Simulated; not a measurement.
# Charge state +1 of O_i (8-fold void) in Al2O3 (R-3c), part 2 of 2

One charge state (+1) of a self-interstitial in Al2O3 (R-3c), run in a cell of 80 host atoms with 1 O put in.

Plane-wave PAW DFT, PBEsol and r2SCAN; relaxation and single points of a defect supercell at fixed charge in a uniform background.

So far. Step 3 (Single point on the relaxed structure): Under PBEsol at the first k-point of a 2×2×2 shifted mesh, the highest filled state is spin down, spread over 10 of 81 atoms, and the lowest empty one, 0.73 eV above it, is spin down, spread over 5 of 81 atoms.

## (3) Single point on the relaxed structure (continued)

Valence density in the bc plane at fractional x = 0.495, through the centre, with atoms of O and Al within 0.45 Å of it. It is the smooth field of the valence electrons, not physical close to the nuclei.

Values in e/Å³, 13 rows by 16 columns, each cell a mean:
```
0.1 0.1 0.3 0.4 0.3 0.2 0.3 0.4 0.2 0.1 0.2 0.3 0.2 0.3 0.2 0.1
0.5 0.5 0.2 0.1 0.2 0.2 0.1 0.2 0.3 0.3 0.1 0.1 0.2 0.3 0.2 0.2
0.9 4.1 2.8 0.4 0.3 1.0 0.9 0.3 0.7 3.2 2.4 0.3 0.4 1.8 1.5 0.3
0.3 1.6 3.1 0.8 0.3 1.8 4.1 1.2 0.3 2.0 4.3 1.2 0.3 1.9 4.3 1.3
0.3 0.2 0.3 0.3 0.1 0.2 1.1 1.0 0.3 0.2 0.5 0.4 0.2 0.2 0.7 0.7
0.1 0.2 0.3 0.2 0.2 0.2 0.1 0.1 0.1 0.2 0.3 0.2 0.2 0.2 0.1 0.1
0.0 0.1 0.4 0.4 0.2 0.3 0.2 0.1 0.0 0.1 0.4 0.4 0.3 0.3 0.2 0.1
0.2 0.1 0.1 0.2 0.2 0.2 0.1 0.1 0.2 0.1 0.1 0.2 0.2 0.2 0.2 0.1
0.7 2.0 0.9 0.2 0.3 0.9 0.5 0.2 0.8 2.1 0.9 0.2 0.3 0.6 0.4 0.2
0.4 3.3 4.6 0.9 0.4 2.6 3.8 0.8 0.5 3.4 4.5 0.8 0.4 2.3 3.5 0.7
0.3 0.4 1.2 0.6 0.2 0.5 1.8 1.1 0.3 0.4 1.1 0.6 0.2 0.6 2.6 1.5
0.2 0.2 0.2 0.2 0.1 0.2 0.3 0.3 0.2 0.1 0.2 0.2 0.1 0.1 0.2 0.3
0.1 0.2 0.4 0.3 0.2 0.3 0.6 0.7 0.2 0.2 0.4 0.3 0.3 0.3 0.1 0.1
```
Columns run along b (10.3 Å), rows up along c (10.3 Å). Atoms in or near the plane, at fractional coordinates: O at (0.13, 0.28), Al at (0.42, 0.89), O at (0.12, 0.78), O at (0.63, 0.28), O at (0.63, 0.76), O at (0.37, 0.23), O at (0.38, 0.70), O at (0.88, 0.22), O at (0.87, 0.72).

ELF in the bc plane at fractional x = 0.495, through the centre, with atoms of O and Al within 0.45 Å of it. It is the smooth field of the valence electrons, not physical close to the nuclei.

Values, 13 rows by 16 columns, each cell a mean:
```
0.07 0.08 0.39 0.51 0.23 0.18 0.19 0.37 0.22 0.06 0.28 0.37 0.16 0.32 0.31 0.09
0.64 0.53 0.21 0.12 0.13 0.12 0.02 0.09 0.32 0.34 0.15 0.07 0.13 0.28 0.14 0.17
0.64 0.71 0.69 0.31 0.29 0.70 0.62 0.23 0.68 0.76 0.68 0.30 0.42 0.77 0.75 0.31
0.29 0.70 0.76 0.62 0.23 0.72 0.73 0.67 0.31 0.70 0.68 0.67 0.25 0.70 0.70 0.70
0.33 0.16 0.39 0.27 0.07 0.24 0.64 0.76 0.38 0.22 0.51 0.41 0.10 0.18 0.54 0.70
0.10 0.28 0.42 0.16 0.20 0.23 0.09 0.18 0.14 0.23 0.35 0.15 0.17 0.21 0.07 0.10
0.03 0.18 0.56 0.43 0.20 0.49 0.34 0.06 0.03 0.20 0.64 0.49 0.22 0.50 0.36 0.06
0.29 0.19 0.11 0.18 0.11 0.14 0.09 0.11 0.33 0.19 0.15 0.27 0.14 0.14 0.14 0.11
0.73 0.77 0.55 0.15 0.34 0.66 0.54 0.21 0.74 0.77 0.54 0.13 0.23 0.55 0.47 0.19
0.39 0.71 0.67 0.56 0.35 0.76 0.72 0.53 0.39 0.71 0.67 0.55 0.33 0.77 0.73 0.53
0.36 0.44 0.74 0.59 0.14 0.38 0.68 0.77 0.32 0.45 0.72 0.53 0.14 0.47 0.74 0.79
0.26 0.10 0.18 0.12 0.06 0.10 0.25 0.25 0.17 0.11 0.18 0.11 0.11 0.09 0.20 0.41
0.05 0.33 0.65 0.33 0.15 0.17 0.50 0.64 0.20 0.26 0.61 0.30 0.26 0.47 0.20 0.04
```
Columns run along b (10.3 Å), rows up along c (10.3 Å). Atoms in or near the plane, at fractional coordinates: O at (0.13, 0.28), Al at (0.42, 0.89), O at (0.12, 0.78), O at (0.63, 0.28), O at (0.63, 0.76), O at (0.37, 0.23), O at (0.38, 0.70), O at (0.88, 0.22), O at (0.87, 0.72).

## (4) Single point, r2SCAN

r2SCAN on the same structure is run to see how far the result rests on the functional, though not on the errors that semilocal functionals share; the sampling changes too, to one point at (¼, ¼, ¼), so differences hold both changes.

The sampling is now one point at (¼, ¼, ¼).

qp1_M1.r2scan/input.yaml reads:

```yaml
crystal:
  checkpoint: "../qp1_M1.relax.run"
  host: checkpoint
total_charge: 1
basis:
  ecutwfc: 500
  xc_grid: 2
hamiltonian:
  xc: r2scan
kpoints:
  mp_grid: { grid: [1, 1, 1], shift: [0.25, 0.25, 0.25] }
magnetization:
  spin_polarized: true
  initial_magnetization: 1
  spin_locking: { lock_magnetization: hard }
scf:
  occupations: { method: fermi_dirac, width: 0.01 }
  max_iter: 80
output:
  forces: true
  eigenvalues: true
  charged_corrections:
    epsilon: [3.3, 3.3, 3.26]
    static_epsilon: [9.72, 9.72, 11.81]
    defect_position: [0.494839, 0.495925, 0.009237]
checkpoint:
  write: "../qp1_M1.r2scan.run"
  compress: false
  write_wavefunctions: false
  write_every: 100000
```

The run is started by

```sh
dft run input.yaml --threads 8 --pin off --max-ram 22609MiB --backend cpu --events-out ev --progress --plain --runs-dir out
```

Wall time 36 s (8 threads of Arm Neoverse V2, shared host); peak memory 3 GiB.

Under r2SCAN at one point at (¼, ¼, ¼) the largest force component on this structure is 0.21 eV/Å, so it isn't at rest in these settings. Filled and empty levels lie 1.11 eV apart, against 0.73 eV under PBEsol at the same k-points.

The largest moments in the atoms' spheres: O81 0.36, O59 0.15, O10 0.09, O36 0.06, O28 0.04, O66 0.02 μB.

From the caveats of place-levels on the PBEsol run of this state at a 2×2×2 shifted mesh, each cut to its opening words:

- charge +1 (1 μB): its displacements don't fall off away from the defect: farther atoms stand 0.024 Å off the host's places

## (5) Summary of results

| Quantity | Value |
| --- | --- |
| charge | +1 |
| total moment | 1.00 μB, locked in the input |
| energy gained in the first finished relaxation of this state as set up | 4.58 eV, from the start as set up |
| largest displacement from the places given at the start (PBEsol) | 0.91 Å |
| neighbours of O81 (PBEsol) | O 1.37, Al 1.75, O 2.21, O 2.28, O 2.35, O 2.36 Å |
| correction by place-levels, image charge and alignment (PBEsol) | 0.34 eV |
| highest filled state at the first k-point | spin down, spread over 10 of 81 atoms |
| lowest empty state at the first k-point | 0.73 eV above it, spin down, spread over 5 of 81 atoms |
| largest moment in an atom's sphere | 0.32 μB on O81 |
| largest contact hyperfine coupling | -19.4 MHz (27Al, Al12) |
| largest moment in an atom's sphere | 0.36 μB on O81 |

What this shows: At charge +1 the cell relaxes by 4.58 eV from its start (a figure that depends in part on that start) in its first finished relaxation; after the last one (PBEsol) atoms stand up to 0.91 Å from the places given at the start; at the first k-point the highest filled state is spread over 10 of 81 atoms and the lowest empty one lies 0.73 eV above it. place-levels (PBEsol) holds charge +1 at 1 μB, and puts (+1/0) at 0.37 eV above the valence top, with a gap of 6.03 eV. The energy fell by 4.575 eV from the randomly displaced start; against the sites as typed, O81 ends farthest off, by 0.91 Å, once the mean shift is taken out. O81 ends 0.91 Å from where it was put, so the defect's name tells the start alone. Against a neutral run at the same places, place-levels reads the difference in charge as narrow (1.27 Å where it is widest against the cell, wide from 1.36 Å); the carrier so read can be that of either run. Limits: PBEsol makes the gap too small and tends to spread out bound carriers.

[Logs are printed without paths, hosts, clocks, repeated set-up lines and the standing remarks that a program may print on its own settings, such as how far it seeks lower states.]

[Hosts, paths, dates, database ids (printed as entryN), source tags and the programs' standing remarks are cut or masked in the printed files.]

[A defect's name tells the site on which it was built; relaxed atoms can leave that site.]

[For some hosts the program warned that the k-mesh of the response run may be too coarse for force constants and the static dielectric constant; such warnings are not shown here.]
